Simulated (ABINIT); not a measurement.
# NaH: electron–phonon self-energy of the band edges in ABINIT

Aim: the zero-point and thermal shift of the gap of NaH in non-adiabatic Allen–Heine–Cardona theory.

Main program and level: ABINIT 10.8.3; DFT PBEsol, scalar-relativistic, plane waves, PseudoDojo norm-conserving pseudopotentials.

This is a report of a sequence of runs, with most program output left out.

## 1. The structure

It takes space group Fm-3m (No. 225, cubic). Conventional cell: a = 4.880 Å, b = 4.880 Å, c = 4.880 Å, α = 90.00°, β = 90.00°, γ = 90.00°. Na has 6 H at 2.44 Å nearest. Nearest to H lie 6 Na at 2.44 Å. Farther neighbours are not listed.

## 2. Relaxing the structure

Band edges move by tens of meV for each per cent of volume, so cell and ions are relaxed before anything is read from the bands.

Contents of relax.abi:

```
# relaxation
ionmov 2
optcell 2
ecutsm 0.5
dilatmx 1.08
ntime 40
tolmxf 2.0d-06
tolvrs 1.0d-14
prtwf 0
prtden 0
chksymtnons 0

# basis, mesh and filling
ecut 44.0
ngkpt 6 6 6
nshiftk 1
shiftk 0.0 0.0 0.0
istwfk *1
occopt 1
nband 5
nstep 100
diemac 9.0
prtebands 0
prtgsr 0

# cell and atoms
acell 6.520842208 6.520842208 6.520842208
rprim 
    -0.7071067812 0.0 0.7071067812
    0.0 0.7071067812 0.7071067812
    -0.7071067812 0.7071067812 0.0
ntypat 2
znucl 11 1
natom 2
typat 1 2
xred 
    0.0 0.0 0.0
    0.5 0.5 0.5
pp_dirpath "./pseudo"
pseudos "Na.upf, H.upf"
```

The run is started by

```console
> OMP_NUM_THREADS=1 mpirun -n 4 abinit relax.abi > relax.log
```

The job ended after 31 s (4 MPI ranks of Intel Xeon at 2.70GHz, shared host; peak memory 0.1 GiB; 2 min of CPU time).

Step by step:

| step | energy less that of the first step (eV) | largest force (eV/Å) | volume (Å³) |
| --- | --- | --- | --- |
| 1 | 0.0000 | 0.0000 | 29.05 |
| 2 | -0.0007 | 0.0000 | 28.95 |
| 3 | -0.0057 | 0.0000 | 27.46 |
| 4 | -0.0057 | 0.0000 | 27.55 |
| 5 | -0.0057 | 0.0000 | 27.54 |

| conventional cell, symmetrised | before | after | change |
| --- | --- | --- | --- |
| a (Å) | 4.880 | 4.794 | -1.8 % |
| b (Å) | 4.880 | 4.794 | -1.8 % |
| c (Å) | 4.880 | 4.794 | -1.8 % |
| volume (Å³/atom) | 14.53 | 13.77 | -5.2 % |

Final coordinates:

```xyz
2
Lattice="-2.3969 0.0000 2.3969 0.0000 2.3969 2.3969 -2.3969 2.3969 0.0000" Properties=species:S:1:pos:R:3 pbc="T T T"
Na    0.0000    0.0000    0.0000
H    -2.3969    2.3969    2.3969
```

This step gave:

```yaml
free_energy: -1257.7535 eV
volume_per_atom: 13.77 Å³
pressure: -1.38e-5 GPa
```

The cell shrank by 5.2 % in volume.

## 3. Ground state

The ground state, with its potential written out for the Sternheimer part of the self-energy.

Contents of gs.abi:

```
# ground state
tolvrs 1.0d-16
prtden 1
prtwf 1

# basis, mesh and filling
ecut 44.0
ngkpt 8 8 8
nshiftk 1
shiftk 0.0 0.0 0.0
istwfk *1
occopt 1
nband 5
nstep 100
diemac 9.0
prtebands 0
prtgsr 0

# cell and atoms
acell 6.405746395 6.405746395 6.405746395
rprim 
    -0.7071067812 0.0 0.7071067812
    0.0 0.7071067812 0.7071067812
    -0.7071067812 0.7071067812 0.0
ntypat 2
znucl 11 1
natom 2
typat 1 2
xred 
    0.0 0.0 0.0
    0.5 0.5 0.5
pp_dirpath "./pseudo"
pseudos "Na.upf, H.upf"

prtpot 1
```

The run is started by

```console
> OMP_NUM_THREADS=1 mpirun -n 4 abinit gs.abi > gs.log
```

It took 10 s on 4 MPI ranks; peak memory 0.09 GiB.

This step gave:

```yaml
free_energy: -1257.7536 eV
pressure: -0.001931 GPa
```

The run ends at a pressure of 0.00 GPa.

## 4. Linear response on the coarse mesh

Phonons and first-order potentials on the 4×4×4 mesh, with the field response for the long-range dipole terms.

Contents of dfpt.abi:

```
ndtset 9

# common to the responses
getwfk_filepath "gso_WFK"
nqpt 1
kptopt 3
rfphon 1
rfatpol 1 2
rfdir 1 1 1
tolvrs 1.0d-08
prtpot 1
prtwf 0
prepgkk 0

# d/dk
qpt1 0.0 0.0 0.0
kptopt1 2
rfphon1 0
rfelfd1 2
iscf1 -3
tolvrs1 0.0
tolwfr1 1.0d-18
prtwf1 1
prtpot1 0

# zone centre: displacements and field
qpt2 0.0 0.0 0.0
kptopt2 2
rfelfd2 3
getddk2 1

# the other wavevectors
qpt3 0.25 0.0 0.0
qpt4 0.5 0.0 0.0
qpt5 0.25 0.25 0.0
qpt6 0.5 0.25 0.0
qpt7 -0.25 0.25 0.0
qpt8 0.5 0.5 0.0
qpt9 -0.25 0.5 0.25
getwfq_filepath3 "gso_WFK"
getwfq_filepath4 "gso_WFK"
getwfq_filepath5 "gso_WFK"
getwfq_filepath6 "gso_WFK"
getwfq_filepath7 "gso_WFK"
getwfq_filepath8 "gso_WFK"
getwfq_filepath9 "gso_WFK"

# basis, mesh and filling
ecut 44.0
ngkpt 8 8 8
nshiftk 1
shiftk 0.0 0.0 0.0
istwfk *1
occopt 1
nband 5
nstep 100
diemac 9.0
prtebands 0
prtgsr 0

# cell and atoms
acell 6.405746395 6.405746395 6.405746395
rprim 
    -0.7071067812 0.0 0.7071067812
    0.0 0.7071067812 0.7071067812
    -0.7071067812 0.7071067812 0.0
ntypat 2
znucl 11 1
natom 2
typat 1 2
xred 
    0.0 0.0 0.0
    0.5 0.5 0.5
pp_dirpath "./pseudo"
pseudos "Na.upf, H.upf"
```

The run is started by

```console
> OMP_NUM_THREADS=1 mpirun -n 4 abinit dfpt.abi > dfpt.log
```

Wall time 29 min (4 MPI ranks); peak memory 0.19 GiB; 1.9 h of CPU time.

ε∞:

```
3.26 0.00 0.00
0.00 3.26 0.00
0.00 0.00 3.26
```

The ε∞ is isotropic, 3.26.

## 5. Bands for the sum, n bands 19

The sum over wavevectors needs wavefunctions at k + q, with a few empty bands.

Contents of nscf4_15.abi:

```
# bands on the mesh of the sum
iscf -2
getden_filepath "gso_DEN"
tolwfr 1.0d-16
nbdbuf 4
prtwf 1

# basis, mesh and filling
ecut 44.0
ngkpt 4 4 4
nshiftk 1
shiftk 0.0 0.0 0.0
istwfk *1
occopt 1
nband 19
nstep 100
diemac 9.0
prtebands 0
prtgsr 0

# cell and atoms
acell 6.405746395 6.405746395 6.405746395
rprim 
    -0.7071067812 0.0 0.7071067812
    0.0 0.7071067812 0.7071067812
    -0.7071067812 0.7071067812 0.0
ntypat 2
znucl 11 1
natom 2
typat 1 2
xred 
    0.0 0.0 0.0
    0.5 0.5 0.5
pp_dirpath "./pseudo"
pseudos "Na.upf, H.upf"
```

The run is started by

```console
> OMP_NUM_THREADS=1 mpirun -n 4 abinit nscf4_15.abi > nscf4_15.log
```

It took 5.1 s on 4 MPI ranks; peak memory 0.08 GiB.

This step gave:

```yaml
gap_on_the_mesh_of_this_run: 3.607 eV
```

## 6. The electron–phonon self-energy, k-mesh 4×4×4, fine mesh 4×4×4

The Fan–Migdal and Debye–Waller terms at the band edges. High empty bands enter by the Sternheimer equation, and the divergence of polar coupling at the zone centre is integrated analytically.

Contents of eph_q4.abi:

```
# electron-phonon self-energy
optdriver 7
eph_task 4
getddb_filepath "merged_DDB"
getdvdb_filepath "merged_DVDB"
getwfk_filepath "nscf4_15o_WFK"
getpot_filepath "gso_POT"
ddb_ngqpt 4 4 4
eph_ngqpt_fine 4 4 4
eph_stern 1
eph_intmeth 1
zcut 0.01 eV
tmesh 0.0 100.0 9
gw_qprange 0
symsigma 1
eph_frohl_ntheta 12
nfreqsp 241
freqspmax 2.4 eV
prtphdos 0
mixprec 1
boxcutmin 1.1
tolwfr 1.0d-14

# basis, mesh and filling
ecut 44.0
ngkpt 4 4 4
nshiftk 1
shiftk 0.0 0.0 0.0
istwfk *1
occopt 1
nband 15
nstep 100
diemac 9.0
prtebands 0
prtgsr 0

# cell and atoms
acell 6.405746395 6.405746395 6.405746395
rprim 
    -0.7071067812 0.0 0.7071067812
    0.0 0.7071067812 0.7071067812
    -0.7071067812 0.7071067812 0.0
ntypat 2
znucl 11 1
natom 2
typat 1 2
xred 
    0.0 0.0 0.0
    0.5 0.5 0.5
pp_dirpath "./pseudo"
pseudos "Na.upf, H.upf"
```

Contents of mrgddb.in:

```
merged_DDB
merged
8
dfpto_DS2_DDB
dfpto_DS3_DDB
dfpto_DS4_DDB
dfpto_DS5_DDB
dfpto_DS6_DDB
dfpto_DS7_DDB
dfpto_DS8_DDB
dfpto_DS9_DDB
```

Contents of mrgdv.in:

```
merged_DVDB
merged
28
dfpto_DS2_POT1
dfpto_DS2_POT4
dfpto_DS3_POT1
dfpto_DS3_POT2
dfpto_DS3_POT4
dfpto_DS3_POT5
dfpto_DS4_POT1
dfpto_DS4_POT2
dfpto_DS4_POT4
dfpto_DS4_POT5
dfpto_DS5_POT1
dfpto_DS5_POT4
dfpto_DS6_POT1
dfpto_DS6_POT2
dfpto_DS6_POT3
dfpto_DS6_POT4
dfpto_DS6_POT5
dfpto_DS6_POT6
dfpto_DS7_POT1
dfpto_DS7_POT3
dfpto_DS7_POT4
dfpto_DS7_POT6
dfpto_DS8_POT1
dfpto_DS8_POT4
dfpto_DS9_POT1
dfpto_DS9_POT2
dfpto_DS9_POT4
dfpto_DS9_POT5
```

The run is started by

```console
> OMP_NUM_THREADS=1 mpirun -n 4 abinit eph_q4.abi > eph_q4.log
```

It took 7.1 s on 4 MPI ranks; peak memory 0.09 GiB; 27 s of CPU time.

Bands 1 to 5 are filled; E_QP and Z are left blank where the level sits near a pole and the linearised equation fails. Self energy, by row:

| T (K) | k1 | k2 | k3 | band | E_KS (eV) | E_QP (eV) | E_QP - E_KS (eV) | Re Sigma(E_KS) (eV) | Im Sigma(E_KS) (eV) | Z | Fan-Migdal (eV) | Debye-Waller (eV) |
| --- | --- | --- | --- | --- | --- | --- | --- | --- | --- | --- | --- | --- |
| 0 | -0.25 | 0.5 | 0.25 | 5 | -0.531 | - | - | 0.474 | -0.022 | - | -2.027 | 2.501 |
| 0 | -0.25 | 0.5 | 0.25 | 6 | 5.336 | - | - | -1.307 | -0.337 | - | -3.084 | 1.776 |
| 0 | -0.25 | 0.5 | 0.25 | 7 | 5.336 | - | - | -1.307 | -0.337 | - | -3.084 | 1.776 |
| 300 | -0.25 | 0.5 | 0.25 | 5 | -0.531 | - | - | 0.493 | -0.046 | - | -3.019 | 3.513 |
| 300 | -0.25 | 0.5 | 0.25 | 6 | 5.336 | - | - | -1.281 | -0.396 | - | -7.059 | 5.778 |
| 300 | -0.25 | 0.5 | 0.25 | 7 | 5.336 | - | - | -1.281 | -0.396 | - | -7.059 | 5.778 |
| 600 | -0.25 | 0.5 | 0.25 | 5 | -0.531 | - | - | 0.553 | -0.087 | - | -4.979 | 5.532 |
| 600 | -0.25 | 0.5 | 0.25 | 6 | 5.336 | - | - | -1.362 | -0.534 | - | -12.65 | 11.28 |
| 600 | -0.25 | 0.5 | 0.25 | 7 | 5.336 | - | - | -1.362 | -0.534 | - | -12.65 | 11.28 |
| 0 | 0.5 | 0 | 0 | 5 | -1.444 | - | - | 0.204 | -0.012 | - | -2.565 | 2.769 |
| 0 | 0.5 | 0 | 0 | 6 | 3.077 | 2.724 | -0.353 | -0.379 | -0.001 | 0.933 | -0.192 | -0.187 |
| 300 | 0.5 | 0 | 0 | 5 | -1.444 | - | - | 0.172 | -0.014 | - | -5.144 | 5.315 |
| 300 | 0.5 | 0 | 0 | 6 | 3.077 | 2.721 | -0.356 | -0.392 | -0.001 | 0.909 | 0.062 | -0.453 |
| 600 | 0.5 | 0 | 0 | 5 | -1.444 | - | - | 0.117 | -0.019 | - | -9.202 | 9.319 |
| 600 | 0.5 | 0 | 0 | 6 | 3.077 | 2.707 | -0.37 | -0.428 | -0.002 | 0.863 | 0.413 | -0.841 |

Non-adiabatic Allen-Heine-Cardona theory, fixed cell. Table of shift of the fundamental gap, on the mass shell by temperature:

| temperature (K) | shift of the fundamental gap, on the mass shell (meV) |
| --- | --- |
| 0 | -853 |
| 100 | -855 |
| 200 | -866 |
| 300 | -885 |
| 400 | -912 |
| 500 | -944 |
| 600 | -981 |
| 700 | -1020 |
| 800 | -1060 |

## 7. The electron–phonon self-energy, k-mesh 8×8×8, fine mesh 8×8×8

A denser mesh for the sum, with the potentials interpolated from the coarse one.

eph_q8.abi, as its differences from eph_q4.abi of step 6:

```diff
@@ -5,6 +5,6 @@
 getdvdb_filepath "merged_DVDB"
-getwfk_filepath "nscf4_15o_WFK"
+getwfk_filepath "nscf8_15o_WFK"
 getpot_filepath "gso_POT"
 ddb_ngqpt 4 4 4
-eph_ngqpt_fine 4 4 4
+eph_ngqpt_fine 8 8 8
 eph_stern 1
@@ -25,3 +25,3 @@
 ecut 44.0
-ngkpt 4 4 4
+ngkpt 8 8 8
 nshiftk 1
```

The run is started by

```console
> OMP_NUM_THREADS=1 mpirun -n 4 abinit eph_q8.abi > eph_q8.log
```

The job ended after 13 s (4 MPI ranks; peak memory 0.12 GiB).

Bands 1 to 5 are filled; E_QP and Z are left blank where the level sits near a pole and the linearised equation fails. Self energy, by row:

| T (K) | k1 | k2 | k3 | band | E_KS (eV) | E_QP (eV) | E_QP - E_KS (eV) | Re Sigma(E_KS) (eV) | Im Sigma(E_KS) (eV) | Z | Fan-Migdal (eV) | Debye-Waller (eV) |
| --- | --- | --- | --- | --- | --- | --- | --- | --- | --- | --- | --- | --- |
| 0 | -0.25 | 0.5 | 0.25 | 5 | -0.531 | -0.325 | 0.206 | 0.349 | -0.008 | 0.591 | -2.173 | 2.521 |
| 0 | -0.25 | 0.5 | 0.25 | 6 | 5.336 | - | - | -0.243 | -0.052 | - | -2.09 | 1.847 |
| 0 | -0.25 | 0.5 | 0.25 | 7 | 5.336 | - | - | -0.243 | -0.052 | - | -2.09 | 1.847 |
| 300 | -0.25 | 0.5 | 0.25 | 5 | -0.531 | - | - | 0.388 | -0.016 | - | -3.323 | 3.71 |
| 300 | -0.25 | 0.5 | 0.25 | 6 | 5.336 | - | - | -0.225 | -0.06 | - | -6.553 | 6.328 |
| 300 | -0.25 | 0.5 | 0.25 | 7 | 5.336 | - | - | -0.225 | -0.06 | - | -6.553 | 6.328 |
| 600 | -0.25 | 0.5 | 0.25 | 5 | -0.531 | - | - | 0.492 | -0.051 | - | -5.435 | 5.927 |
| 600 | -0.25 | 0.5 | 0.25 | 6 | 5.336 | - | - | -0.222 | -0.081 | - | -12.6 | 12.38 |
| 600 | -0.25 | 0.5 | 0.25 | 7 | 5.336 | - | - | -0.222 | -0.081 | - | -12.6 | 12.38 |
| 0 | 0.5 | 0 | 0 | 5 | -1.444 | -1.212 | 0.232 | 0.321 | -0.12 | 0.722 | -2.496 | 2.816 |
| 0 | 0.5 | 0 | 0 | 6 | 3.077 | 2.845 | -0.232 | -0.261 | -0.001 | 0.887 | -0.069 | -0.192 |
| 300 | 0.5 | 0 | 0 | 5 | -1.444 | - | - | 0.295 | -0.131 | - | -5.417 | 5.712 |
| 300 | 0.5 | 0 | 0 | 6 | 3.077 | 2.838 | -0.239 | -0.278 | -0.002 | 0.857 | 0.214 | -0.492 |
| 600 | 0.5 | 0 | 0 | 5 | -1.444 | - | - | 0.293 | -0.164 | - | -9.817 | 10.11 |
| 600 | 0.5 | 0 | 0 | 6 | 3.077 | 2.816 | -0.26 | -0.328 | -0.003 | 0.793 | 0.589 | -0.918 |

Non-adiabatic Allen-Heine-Cardona theory, fixed cell. The shift of the fundamental gap, on the mass shell by temperature:

| temperature (K) | shift of the fundamental gap, on the mass shell (meV) |
| --- | --- |
| 0 | -610 |
| 100 | -615 |
| 200 | -635 |
| 300 | -666 |
| 400 | -709 |
| 500 | -761 |
| 600 | -820 |
| 700 | -883 |
| 800 | -949 |

On the mass shell the zero-point shift moves by +243 meV from the mesh before.

## 8. Self-energy, k-mesh 16×16×16, fine mesh 16×16×16

eph_q16.abi, as its differences from eph_q8.abi of step 7:

```diff
@@ -5,6 +5,6 @@
 getdvdb_filepath "merged_DVDB"
-getwfk_filepath "nscf8_15o_WFK"
+getwfk_filepath "nscf16_15o_WFK"
 getpot_filepath "gso_POT"
 ddb_ngqpt 4 4 4
-eph_ngqpt_fine 8 8 8
+eph_ngqpt_fine 16 16 16
 eph_stern 1
@@ -25,3 +25,3 @@
 ecut 44.0
-ngkpt 8 8 8
+ngkpt 16 16 16
 nshiftk 1
```

The run is started by

```console
> OMP_NUM_THREADS=1 mpirun -n 4 abinit eph_q16.abi > eph_q16.log
```

The job ended after 71 s (4 MPI ranks; peak memory 0.19 GiB).

Bands 1 to 5 are filled; E_QP and Z are left blank where the level sits near a pole and the linearised equation fails. Self energy, by row:

| T (K) | k1 | k2 | k3 | band | E_KS (eV) | E_QP (eV) | E_QP - E_KS (eV) | Re Sigma(E_KS) (eV) | Im Sigma(E_KS) (eV) | Z | Fan-Migdal (eV) | Debye-Waller (eV) |
| --- | --- | --- | --- | --- | --- | --- | --- | --- | --- | --- | --- | --- |
| 0 | -0.25 | 0.5 | 0.25 | 5 | -0.531 | -0.363 | 0.168 | 0.333 | -0.01 | 0.505 | -2.195 | 2.528 |
| 0 | -0.25 | 0.5 | 0.25 | 6 | 5.336 | - | - | -0.204 | -0.325 | - | -2.068 | 1.865 |
| 0 | -0.25 | 0.5 | 0.25 | 7 | 5.336 | - | - | -0.204 | -0.325 | - | -2.068 | 1.865 |
| 300 | -0.25 | 0.5 | 0.25 | 5 | -0.531 | - | - | 0.376 | -0.023 | - | -3.444 | 3.821 |
| 300 | -0.25 | 0.5 | 0.25 | 6 | 5.336 | - | - | -0.183 | -0.346 | - | -6.791 | 6.608 |
| 300 | -0.25 | 0.5 | 0.25 | 7 | 5.336 | - | - | -0.183 | -0.346 | - | -6.791 | 6.608 |
| 600 | -0.25 | 0.5 | 0.25 | 5 | -0.531 | -0.196 | 0.335 | 0.466 | -0.084 | 0.718 | -5.681 | 6.147 |
| 600 | -0.25 | 0.5 | 0.25 | 6 | 5.336 | - | - | -0.171 | -0.434 | - | -13.11 | 12.94 |
| 600 | -0.25 | 0.5 | 0.25 | 7 | 5.336 | - | - | -0.171 | -0.434 | - | -13.11 | 12.94 |
| 0 | 0.5 | 0 | 0 | 5 | -1.444 | - | - | 0.102 | -0.344 | - | -2.728 | 2.829 |
| 0 | 0.5 | 0 | 0 | 6 | 3.077 | 2.901 | -0.175 | -0.227 | -0.003 | 0.772 | -0.034 | -0.193 |
| 300 | 0.5 | 0 | 0 | 5 | -1.444 | - | - | 0.082 | -0.373 | - | -5.839 | 5.922 |
| 300 | 0.5 | 0 | 0 | 6 | 3.077 | 2.836 | -0.241 | -0.244 | -0.01 | 0.988 | 0.268 | -0.512 |
| 600 | 0.5 | 0 | 0 | 5 | -1.444 | - | - | 0.035 | -0.466 | - | -10.49 | 10.53 |
| 600 | 0.5 | 0 | 0 | 6 | 3.077 | - | - | -0.282 | -0.062 | - | 0.675 | -0.958 |

Non-adiabatic Allen-Heine-Cardona theory, fixed cell. Table of shift of the fundamental gap, on the mass shell by temperature:

| temperature (K) | shift of the fundamental gap, on the mass shell (meV) |
| --- | --- |
| 0 | -560 |
| 100 | -568 |
| 200 | -589 |
| 300 | -620 |
| 400 | -658 |
| 500 | -702 |
| 600 | -748 |
| 700 | -797 |
| 800 | -847 |

On the mass shell the zero-point shift moves by +50 meV from the mesh before.

## 9. Self-energy, k-mesh 24×24×24, fine mesh 24×24×24

eph_q24.abi, as its differences from eph_q16.abi of step 8:

```diff
@@ -5,6 +5,6 @@
 getdvdb_filepath "merged_DVDB"
-getwfk_filepath "nscf16_15o_WFK"
+getwfk_filepath "nscf24_15o_WFK"
 getpot_filepath "gso_POT"
 ddb_ngqpt 4 4 4
-eph_ngqpt_fine 16 16 16
+eph_ngqpt_fine 24 24 24
 eph_stern 1
@@ -25,3 +25,3 @@
 ecut 44.0
-ngkpt 16 16 16
+ngkpt 24 24 24
 nshiftk 1
```

The run is started by

```console
> OMP_NUM_THREADS=1 mpirun -n 4 abinit eph_q24.abi > eph_q24.log
```

Wall time 3.5 min (4 MPI ranks); peak memory 0.35 GiB; 14 min of CPU time.

Bands 1 to 5 are filled; E_QP and Z are left blank where the level sits near a pole and the linearised equation fails. Self energy, by row:

| T (K) | k1 | k2 | k3 | band | E_KS (eV) | E_QP (eV) | E_QP - E_KS (eV) | Re Sigma(E_KS) (eV) | Im Sigma(E_KS) (eV) | Z | Fan-Migdal (eV) | Debye-Waller (eV) |
| --- | --- | --- | --- | --- | --- | --- | --- | --- | --- | --- | --- | --- |
| 0 | -0.25 | 0.5 | 0.25 | 5 | -0.531 | - | - | 0.334 | -0.012 | - | -2.195 | 2.529 |
| 0 | -0.25 | 0.5 | 0.25 | 6 | 5.336 | - | - | -0.086 | -0.148 | - | -1.955 | 1.868 |
| 0 | -0.25 | 0.5 | 0.25 | 7 | 5.336 | - | - | -0.086 | -0.148 | - | -1.955 | 1.868 |
| 300 | -0.25 | 0.5 | 0.25 | 5 | -0.531 | - | - | 0.378 | -0.026 | - | -3.48 | 3.858 |
| 300 | -0.25 | 0.5 | 0.25 | 6 | 5.336 | - | - | -0.073 | -0.172 | - | -6.774 | 6.702 |
| 300 | -0.25 | 0.5 | 0.25 | 7 | 5.336 | - | - | -0.073 | -0.172 | - | -6.774 | 6.702 |
| 600 | -0.25 | 0.5 | 0.25 | 5 | -0.531 | - | - | 0.477 | -0.08 | - | -5.745 | 6.222 |
| 600 | -0.25 | 0.5 | 0.25 | 6 | 5.336 | - | - | -0.075 | -0.247 | - | -13.2 | 13.13 |
| 600 | -0.25 | 0.5 | 0.25 | 7 | 5.336 | - | - | -0.075 | -0.247 | - | -13.2 | 13.13 |
| 0 | 0.5 | 0 | 0 | 5 | -1.444 | - | - | 0.321 | -0.186 | - | -2.511 | 2.832 |
| 0 | 0.5 | 0 | 0 | 6 | 3.077 | 2.921 | -0.156 | -0.224 | -0.004 | 0.696 | -0.03 | -0.194 |
| 300 | 0.5 | 0 | 0 | 5 | -1.444 | - | - | 0.309 | -0.23 | - | -5.683 | 5.992 |
| 300 | 0.5 | 0 | 0 | 6 | 3.077 | 2.927 | -0.15 | -0.242 | -0.007 | 0.621 | 0.277 | -0.519 |
| 600 | 0.5 | 0 | 0 | 5 | -1.444 | - | - | 0.311 | -0.329 | - | -10.36 | 10.67 |
| 600 | 0.5 | 0 | 0 | 6 | 3.077 | - | - | -0.285 | -0.028 | - | 0.686 | -0.971 |

Non-adiabatic Allen-Heine-Cardona theory, fixed cell. The shift of the fundamental gap, on the mass shell by temperature:

| temperature (K) | shift of the fundamental gap, on the mass shell (meV) |
| --- | --- |
| 0 | -558 |
| 100 | -565 |
| 200 | -587 |
| 300 | -620 |
| 400 | -661 |
| 500 | -709 |
| 600 | -762 |
| 700 | -817 |
| 800 | -875 |

On the mass shell the zero-point shift moves by +2 meV from the mesh before.

## 10. Self-energy, k-mesh 32×32×32, fine mesh 32×32×32

eph_q32.abi, as its differences from eph_q24.abi of step 9:

```diff
@@ -5,6 +5,6 @@
 getdvdb_filepath "merged_DVDB"
-getwfk_filepath "nscf24_15o_WFK"
+getwfk_filepath "nscf32_15o_WFK"
 getpot_filepath "gso_POT"
 ddb_ngqpt 4 4 4
-eph_ngqpt_fine 24 24 24
+eph_ngqpt_fine 32 32 32
 eph_stern 1
@@ -25,3 +25,3 @@
 ecut 44.0
-ngkpt 24 24 24
+ngkpt 32 32 32
 nshiftk 1
```

The run is started by

```console
> OMP_NUM_THREADS=1 mpirun -n 4 abinit eph_q32.abi > eph_q32.log
```

Run time: 7.8 min. Hardware: 4 MPI ranks; peak memory 0.65 GiB; 31 min of CPU time.

Bands 1 to 5 are filled; E_QP and Z are left blank where the level sits near a pole and the linearised equation fails. Self energy, by row:

| T (K) | k1 | k2 | k3 | band | E_KS (eV) | E_QP (eV) | E_QP - E_KS (eV) | Re Sigma(E_KS) (eV) | Im Sigma(E_KS) (eV) | Z | Fan-Migdal (eV) | Debye-Waller (eV) |
| --- | --- | --- | --- | --- | --- | --- | --- | --- | --- | --- | --- | --- |
| 0 | -0.25 | 0.5 | 0.25 | 5 | -0.531 | - | - | 0.335 | -0.013 | - | -2.195 | 2.53 |
| 0 | -0.25 | 0.5 | 0.25 | 6 | 5.336 | 5.282 | -0.054 | -0.076 | -0.144 | 0.707 | -1.945 | 1.869 |
| 0 | -0.25 | 0.5 | 0.25 | 7 | 5.336 | 5.282 | -0.054 | -0.076 | -0.144 | 0.707 | -1.945 | 1.869 |
| 300 | -0.25 | 0.5 | 0.25 | 5 | -0.531 | - | - | 0.379 | -0.028 | - | -3.498 | 3.877 |
| 300 | -0.25 | 0.5 | 0.25 | 6 | 5.336 | 5.289 | -0.047 | -0.062 | -0.168 | 0.758 | -6.81 | 6.748 |
| 300 | -0.25 | 0.5 | 0.25 | 7 | 5.336 | 5.289 | -0.047 | -0.062 | -0.168 | 0.758 | -6.81 | 6.748 |
| 600 | -0.25 | 0.5 | 0.25 | 5 | -0.531 | - | - | 0.479 | -0.097 | - | -5.78 | 6.259 |
| 600 | -0.25 | 0.5 | 0.25 | 6 | 5.336 | 5.288 | -0.048 | -0.06 | -0.244 | 0.797 | -13.28 | 13.22 |
| 600 | -0.25 | 0.5 | 0.25 | 7 | 5.336 | 5.288 | -0.048 | -0.06 | -0.244 | 0.797 | -13.28 | 13.22 |
| 0 | 0.5 | 0 | 0 | 5 | -1.444 | - | - | 0.19 | -0.22 | - | -2.642 | 2.833 |
| 0 | 0.5 | 0 | 0 | 6 | 3.077 | 2.931 | -0.146 | -0.224 | -0.005 | 0.653 | -0.03 | -0.194 |
| 300 | 0.5 | 0 | 0 | 5 | -1.444 | - | - | 0.175 | -0.259 | - | -5.852 | 6.027 |
| 300 | 0.5 | 0 | 0 | 6 | 3.077 | 2.93 | -0.147 | -0.244 | -0.008 | 0.602 | 0.278 | -0.522 |
| 600 | 0.5 | 0 | 0 | 5 | -1.444 | - | - | 0.156 | -0.359 | - | -10.58 | 10.74 |
| 600 | 0.5 | 0 | 0 | 6 | 3.077 | - | - | -0.305 | -0.026 | - | 0.673 | -0.978 |

Non-adiabatic Allen-Heine-Cardona theory, fixed cell. Table of shift of the fundamental gap, on the mass shell by temperature:

| temperature (K) | shift of the fundamental gap, on the mass shell (meV) |
| --- | --- |
| 0 | -559 |
| 100 | -566 |
| 200 | -589 |
| 300 | -623 |
| 400 | -670 |
| 500 | -723 |
| 600 | -784 |
| 700 | -848 |
| 800 | -916 |

On the mass shell the zero-point shift moves by -1 meV from the mesh before.

(Continued in part 2 of 2.)

[Launcher and loader lines and one remark on files are left out of these logs.]

[Logs are printed without paths, hosts, clocks, repeated set-up lines and the standing remarks that a program may print on its own settings, such as how far it seeks lower states.]

[Hosts, paths, dates, database ids (printed as entryN), source tags and the programs' standing remarks are cut or masked in the printed files.]
